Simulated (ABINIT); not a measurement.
## WN2 (P-6m2): G0W0 in ABINIT against the bands in the screening

Aim: move the bands in the screening of a G0W0 run on WN2 (P-6m2) over a wide range.

Method: LDA and many-body steps on it, plane waves, in ABINIT 10.8.3.

## Step 1: The starting structure

It takes space group P-6m2 (No. 187, hexagonal). The conventional cell has a = 2.916 Å, b = 2.916 Å, c = 3.901 Å, α = 90.00°, β = 90.00°, γ = 120.00°. W has 6 N at 2.09 Å nearest. N has 1 N at 1.42 Å and 3 W at 2.09 Å nearest. Farther neighbours and most contacts between anions are not listed.

Structure file:

```cif
data_structure
_symmetry_space_group_name_H-M 'P 1'
_symmetry_Int_Tables_number 1
_cell_length_a 2.9164
_cell_length_b 2.9164
_cell_length_c 3.9011
_cell_angle_alpha 90.000
_cell_angle_beta 90.000
_cell_angle_gamma 120.000
_cell_volume 28.74
loop_
_atom_site_label
_atom_site_type_symbol
_atom_site_fract_x
_atom_site_fract_y
_atom_site_fract_z
_atom_site_occupancy
W1 W 0.66667 0.33333 0.50000 1
N2 N 0.00000 0.00000 0.81825 1
N3 N 0.00000 0.00000 0.18175 1
```

The cell and positions are those that the Materials Project relaxed with its own functionals (PBE, PBE+U or r2SCAN), kept fixed. Spin-orbit coupling is left out unless a step names it.

## Step 2: Screening, 3×3×4 mesh, 20 bands, screening to 106.1 eV

This step: ABINIT 10.8.3; RPA screening on LDA, plane waves, norm-conserving pseudopotentials.

The RPA dielectric matrix is built and inverted for each q.

Contents of run.abi:

```
acell 3*1.0 Angstrom
rprim 
  2.916411721865 -0.000000000017 0.000000000000
  -1.458205860918 2.525686639039 0.000000000000
  0.000000000000 0.000000000000 3.901108730000
ntypat 2
znucl 74 7
natom 3
typat 1 2 2
xred 
  0.666666666667 0.333333333333 0.500000000000
  0.000000000000 -0.000000000000 0.818249040000
  0.000000000000 -0.000000000000 0.181750960000
pp_dirpath "pseudos"
pseudos "W.upf, N.upf"
ecut 36
ngkpt 3 3 4
nshiftk 1
shiftk 0 0 0
kptopt 1
chksymbreak 0
istwfk *1
occopt 1
irdwfk 1
optdriver 3
nband 20
ecuteps 3.9
inclvkb 2
awtr 1
symchi 1
indata_prefix "in"
outdata_prefix "out"
tmpdata_prefix "tmp"
```

Command:

```sh
$ OMP_NUM_THREADS=1 mpirun -n 4 abinit run.abi > log
```

What it wrote:

```text
.Version 10.8.3 of ABINIT. v10.8.2 released Aug 2026.

 Symmetries : space group P-6 m 2 (#187); Bravais hP (primitive hexag.)
[... echo of the input left out ...]
== DATASET  1 ==================================================================
-   mpi_nproc: 4, omp_nthreads: 1 (-1 if OMP is not activated)

--- !DatasetInfo
iteration_state: {dtset: 1, }
dimensions: {natom: 3, nkpt: 9, mband: 20, nsppol: 1, nspinor: 1, nspden: 1, mpw: 2041, }
cutoff_energies: {ecut:  36.0, pawecutdg:  -1.0, }
electrons: {nelect:   2.40000000E+01, charge:   0.00000000E+00, occopt:   1.00000000E+00, tsmear:   1.00000000E-02, }

 SCREENING: Calculation of the susceptibility and dielectric matrices

 Based on a program developped by R.W. Godby, V. Olevano, G. Onida, and L. Reining.
 Incorporated in ABINIT by V. Olevano, G.-M. Rignanese, and M. Torrent.
.Using double precision arithmetic ; gwpc =  8

[... cell and pseudopotentials left out ...]
--------------------------------------------------------------------------------

 ==== K-mesh for the wavefunctions ====
 Number of points in the irreducible wedge :     9
[... list of points left out ...]
 Together with 12 symmetry operations and time-reversal symmetry
 yields    36 points in the full Brillouin Zone.

 ==== Q-mesh for the screening function ====
 Number of points in the irreducible wedge :     9
[... list of points left out ...]
 Together with 12 symmetry operations and time-reversal symmetry
 yields    36 points in the full Brillouin Zone.

 setmesh: FFT mesh size selected  =    18x   18x   27
          total number of points  =         8748

 vcoul_init : cutoff-mode = AUXILIARY_FUNCTION
 q-points for optical limit:   1
     1)      0.000010    0.000020    0.000030

- screening: taking advantage of time-reversal symmetry
- Maximum band index for partially occupied states nbvw = 12
- Remaining bands to be divided among processors   nbcw = 8
- Number of bands treated by each node ~2

 Number of electrons calculated from density =   24.0000; Expected =   24.0000
 average of density, n =  0.123765
 r_s =    1.2448
 omega_plasma =   33.9355 [eV]

 calculating chi0 at frequencies [eV] :
  1    0.000000E+00    0.000000E+00
  2    0.000000E+00    3.393554E+01

--------------------------------------------------------------------------------
  q-point number  1        q = ( 0.000000, 0.000000, 0.000000) [r.l.u.]
--------------------------------------------------------------------------------
[... chi0 elements left out ...]
 For q-point:  0.000010 0.000020 0.000030
  dielectric constant =  16.8480
  dielectric constant without local fields =  18.1852

  Average fulfillment of the sum rule on Im[epsilon] for q-point    1 :     20.21  [%]
[... wings left out ...]
  q-point number  2        q = ( 0.333333, 0.000000, 0.000000) [r.l.u.]
--------------------------------------------------------------------------------
[... chi0 elements left out ...]
  Average fulfillment of the sum rule on Im[epsilon] for q-point    2 :     35.03  [%]

 [... 7 further q-points ...]
```

It took 3.2 s on 4 MPI ranks of Arm Neoverse V1, shared host; peak memory 0.37 GiB; 13 s of CPU time.

Numbers from this step:

- ε∞ with local fields, on this mesh, along the program's q direction: 16.85
- the same without local fields: 18.19
- plasma frequency: 33.94 eV
- plane waves in the screening matrix: 73

Local fields lower ε∞ by 7 %. On a Γ-centred mesh this coarse the value itself is usually too large, while a short band sum pulls it down.

## Step 3: 20 bands

The self-energy is evaluated for the states that the input lists, and the levels follow from it, in one-shot runs by the linearised quasiparticle equation.

This step: G0W0 on LDA, plane waves, norm-conserving pseudopotentials.

run.abi: that of step 2 with these lines changed.

```diff
@@ -24,8 +24,19 @@
 irdwfk 1
-optdriver 3
-nband 20
+optdriver 4
+nband 23
+gwcalctyp 0
+ecutsigx 36
+symsigma 1
+nkptgw 3
+kptgw 
+  0.3333333333 0.3333333333 0.5000000000
+  0.3333333333 0.3333333333 0.0000000000
+  0.0000000000 0.0000000000 0.0000000000
+bdgw 
+  11 14
+  11 14
+  10 14
 ecuteps 3.9
-inclvkb 2
-awtr 1
-symchi 1
+irdscr 1
+ppmodel 1
 indata_prefix "in"
```

What it wrote:

```text
.Version 10.8.3 of ABINIT. v10.8.2 released Aug 2026.

 Symmetries : space group P-6 m 2 (#187); Bravais hP (primitive hexag.)
[... echo of the input left out ...]
== DATASET  1 ==================================================================
-   mpi_nproc: 4, omp_nthreads: 1 (-1 if OMP is not activated)

--- !DatasetInfo
iteration_state: {dtset: 1, }
dimensions: {natom: 3, nkpt: 9, mband: 23, nsppol: 1, nspinor: 1, nspden: 1, mpw: 2041, }
cutoff_energies: {ecut:  36.0, pawecutdg:  -1.0, }
electrons: {nelect:   2.40000000E+01, charge:   0.00000000E+00, occopt:   1.00000000E+00, tsmear:   1.00000000E-02, }

 SIGMA: Calculation of the GW corrections

 Based on a program developped by R.W. Godby, V. Olevano, G. Onida, and L. Reining.
 Incorporated in ABINIT by V. Olevano, G.-M. Rignanese, and M. Torrent.
.Using double precision arithmetic ; gwpc =  8

[... cell and pseudopotentials left out ...]
--------------------------------------------------------------------------------

 ==== K-mesh for the wavefunctions ====
 Number of points in the irreducible wedge :     9
[... list of points left out ...]
 Together with 12 symmetry operations and time-reversal symmetry
 yields    36 points in the full Brillouin Zone.

 ==== Q-mesh for screening function ====
 Number of points in the irreducible wedge :     9
[... list of points left out ...]
 Together with 12 symmetry operations and time-reversal symmetry
 yields    36 points in the full Brillouin Zone.

 vcoul_init : cutoff-mode = AUXILIARY_FUNCTION
 q-points for optical limit:   1
     1)      0.000010    0.000020    0.000030
 setmesh: FFT mesh size selected  =    25x   25x   40
          total number of points  =        25000

 Number of electrons calculated from density =   24.0000; Expected =   24.0000
 average of density, n =  0.123765
 r_s =    1.2448
 omega_plasma =   33.9355 [eV]

 === KS Band Gaps ===
  >>>> For spin  1
   Minimum direct gap =   1.6519 [eV], located at k-point      :   0.3333  0.3333  0.5000
   Fundamental gap    =   1.2604 [eV], Top of valence bands at :   0.3333  0.3333  0.5000
                                       Bottom of conduction at :   0.3333  0.3333  0.0000
 SIGMA fundamental parameters:
 PLASMON POLE MODEL  1
 number of plane-waves for SigmaX                 2041
 number of plane-waves for SigmaC and W             73
 number of plane-waves for wavefunctions          2041
 number of bands                                    23
 number of independent spin polarizations            1
 number of spinorial components                      1
 number of k-points in IBZ                           9
 number of q-points in IBZ                           9
 number of symmetry operations                      12
 number of k-points in BZ                           36
 number of q-points in BZ                           36
 number of frequencies for dSigma/dE                 9
 frequency step for dSigma/dE [eV]                0.25
 number of omega for Sigma on real axis              0
 max omega for Sigma on real axis  [eV]           0.00
 zcut for avoiding poles [eV]                     0.10

 EPSILON^-1 parameters (SCR file):
 dimension of the eps^-1 matrix on file             73
 dimension of the eps^-1 matrix used                73
 number of plane-waves for wavefunctions          2041
 number of bands                                    20
 number of q-points in IBZ                           9
 number of frequencies                               2
 number of real frequencies                          1
 number of imag frequencies                          1

 matrix elements of self-energy operator (all in [eV])

 Perturbative Calculation

--- !SelfEnergy_ee
iteration_state: {dtset: 1, }
kpoint     : [   0.333,    0.333,    0.500, ]
spin       : 1
KS_gap     :    1.652
QP_gap     :    2.078
Delta_QP_KS:    0.426
data: !SigmaeeData |
     Band     E0 <VxcDFT>   SigX SigC(E0)      Z dSigC/dE  Sig(E)    E-E0       E
       11  10.580 -15.275 -17.954   3.661   0.799  -0.251 -14.491   0.784  11.364
       12  14.224 -17.990 -18.782   2.495   0.800  -0.250 -16.628   1.362  15.585
       13  15.875 -17.786 -12.303  -3.266   0.807  -0.240 -15.998   1.788  17.664
       14  16.050 -17.592 -12.518  -2.626   0.807  -0.239 -15.616   1.976  18.026

--- !SelfEnergy_ee
iteration_state: {dtset: 1, }
kpoint     : [   0.333,    0.333,    0.000, ]
spin       : 1
KS_gap     :    2.046
QP_gap     :    2.898
Delta_QP_KS:    0.852
data: !SigmaeeData |
     Band     E0 <VxcDFT>   SigX SigC(E0)      Z dSigC/dE  Sig(E)    E-E0       E
       11  12.821 -16.371 -17.254   2.457   0.807  -0.238 -15.100   1.271  14.093
       12  13.438 -17.775 -20.404   3.984   0.792  -0.262 -16.702   1.073  14.511
[...]
--- !SelfEnergy_ee
iteration_state: {dtset: 1, }
kpoint     : [   0.000,    0.000,    0.000, ]
spin       : 1
KS_gap     :    2.511
QP_gap     :    3.091
Delta_QP_KS:    0.580
data: !SigmaeeData |
     Band     E0 <VxcDFT>   SigX SigC(E0)      Z dSigC/dE  Sig(E)    E-E0       E
[...]
12  13.045 -16.557 -17.248   2.409   0.809  -0.236 -15.167   1.390  14.435
       13  15.556 -17.597 -12.717  -2.438   0.807  -0.240 -15.627   1.970  17.526
       14  15.556 -17.597 -12.717  -2.438   0.807  -0.240 -15.627   1.970  17.526

== END DATASET(S) ==============================================================
================================================================================

 -outvars: echo values of variables after computation  --------
           etotal      0.0000000000E+00
            nband          23
             nkpt           9
          spgroup         187
 [... the other variables as echoed above ...]

 Calculation completed.
```

It took 2.9 s on 4 MPI ranks; peak memory 0.09 GiB; 11 s of CPU time.

This step gave:

```
G0W0 gap on the points computed              : 1.824 eV
starting gap on the mesh                     : 1.260 eV
k of the valence top                         : 0.3333, 0.3333, 0.5
k of the conduction bottom                   : 0.3333, 0.3333, 0
Z at the valence top                         : 0.8
Z at the conduction bottom                   : 0.809
least direct G0W0 gap on the computed points : 2.079 eV
```

The gap on the mesh goes from 1.26 eV to 1.82 eV, a correction of +0.56 eV.

## Step 4: Screening, 3×3×4 mesh, 23 bands, screening to 106.1 eV

This step: RPA screening on LDA, plane waves, norm-conserving pseudopotentials.

run.abi: that of step 3 with these lines changed.

```diff
@@ -24,19 +24,8 @@
 irdwfk 1
-optdriver 4
+optdriver 3
 nband 23
-gwcalctyp 0
-ecutsigx 36
-symsigma 1
-nkptgw 3
-kptgw 
-  0.3333333333 0.3333333333 0.5000000000
-  0.3333333333 0.3333333333 0.0000000000
-  0.0000000000 0.0000000000 0.0000000000
-bdgw 
-  11 14
-  11 14
-  10 14
 ecuteps 3.9
-irdscr 1
-ppmodel 1
+inclvkb 2
+awtr 1
+symchi 1
 indata_prefix "in"
```

What it wrote:

```text
.Version 10.8.3 of ABINIT. v10.8.2 released Aug 2026.

 Symmetries : space group P-6 m 2 (#187); Bravais hP (primitive hexag.)
[... echo of the input left out ...]
== DATASET  1 ==================================================================
-   mpi_nproc: 4, omp_nthreads: 1 (-1 if OMP is not activated)

--- !DatasetInfo
iteration_state: {dtset: 1, }
dimensions: {natom: 3, nkpt: 9, mband: 23, nsppol: 1, nspinor: 1, nspden: 1, mpw: 2041, }
cutoff_energies: {ecut:  36.0, pawecutdg:  -1.0, }
electrons: {nelect:   2.40000000E+01, charge:   0.00000000E+00, occopt:   1.00000000E+00, tsmear:   1.00000000E-02, }

 SCREENING: Calculation of the susceptibility and dielectric matrices

 Based on a program developped by R.W. Godby, V. Olevano, G. Onida, and L. Reining.
 Incorporated in ABINIT by V. Olevano, G.-M. Rignanese, and M. Torrent.
.Using double precision arithmetic ; gwpc =  8

[... cell and pseudopotentials left out ...]
--------------------------------------------------------------------------------

 ==== K-mesh for the wavefunctions ====
 Number of points in the irreducible wedge :     9
[... list of points left out ...]
 Together with 12 symmetry operations and time-reversal symmetry
 yields    36 points in the full Brillouin Zone.

 ==== Q-mesh for the screening function ====
 Number of points in the irreducible wedge :     9
[... list of points left out ...]
 Together with 12 symmetry operations and time-reversal symmetry
 yields    36 points in the full Brillouin Zone.

 setmesh: FFT mesh size selected  =    18x   18x   27
          total number of points  =         8748

 vcoul_init : cutoff-mode = AUXILIARY_FUNCTION
 q-points for optical limit:   1
     1)      0.000010    0.000020    0.000030

- screening: taking advantage of time-reversal symmetry
- Maximum band index for partially occupied states nbvw = 12
- Remaining bands to be divided among processors   nbcw = 11
- Number of bands treated by each node ~2

 Number of electrons calculated from density =   24.0000; Expected =   24.0000
 average of density, n =  0.123765
 r_s =    1.2448
 omega_plasma =   33.9355 [eV]

 calculating chi0 at frequencies [eV] :
  1    0.000000E+00    0.000000E+00
  2    0.000000E+00    3.393554E+01

--------------------------------------------------------------------------------
  q-point number  1        q = ( 0.000000, 0.000000, 0.000000) [r.l.u.]
--------------------------------------------------------------------------------
[... chi0 elements left out ...]
 For q-point:  0.000010 0.000020 0.000030
  dielectric constant =  17.0825
  dielectric constant without local fields =  18.4097

  Average fulfillment of the sum rule on Im[epsilon] for q-point    1 :     25.88  [%]
[... wings left out ...]
  q-point number  2        q = ( 0.333333, 0.000000, 0.000000) [r.l.u.]
--------------------------------------------------------------------------------
[... chi0 elements left out ...]
  Average fulfillment of the sum rule on Im[epsilon] for q-point    2 :     43.52  [%]

 [... 7 further q-points ...]
```

It took 3.6 s on 4 MPI ranks; peak memory 0.37 GiB.

Numbers from this step:

```
ε∞ with local fields, on this mesh, along the program's q direction : 17.08
the same without local fields                                       : 18.41
plasma frequency                                                    : 33.94 eV
plane waves in the screening matrix                                 : 73
```

(Continued in part 2 of 2.)

[Paths, hosts, dates, memory and timing lines, banners, echoed tables and standing remarks are left out of the program output.]

[Logs are printed without paths, hosts, clocks, repeated set-up lines and the standing remarks that a program may print on its own settings, such as how far it seeks lower states.]

[Runs of the session that timed out or met a known fault of the program may be left out.]

[Hosts, paths, dates, database ids (printed as entryN), source tags and the programs' standing remarks are cut or masked in the printed files.]

[G0W0 gaps are taken among the corrected bands and points alone; a level outside them can change the order at an edge.]

[Where the unnamed code stands beside ABINIT at settings called matched, ABINIT's density can come from a denser mesh and the files from another edition; pairs whose starting gaps differed by over 0.03 eV were left out, so agreement reads better than it is.]
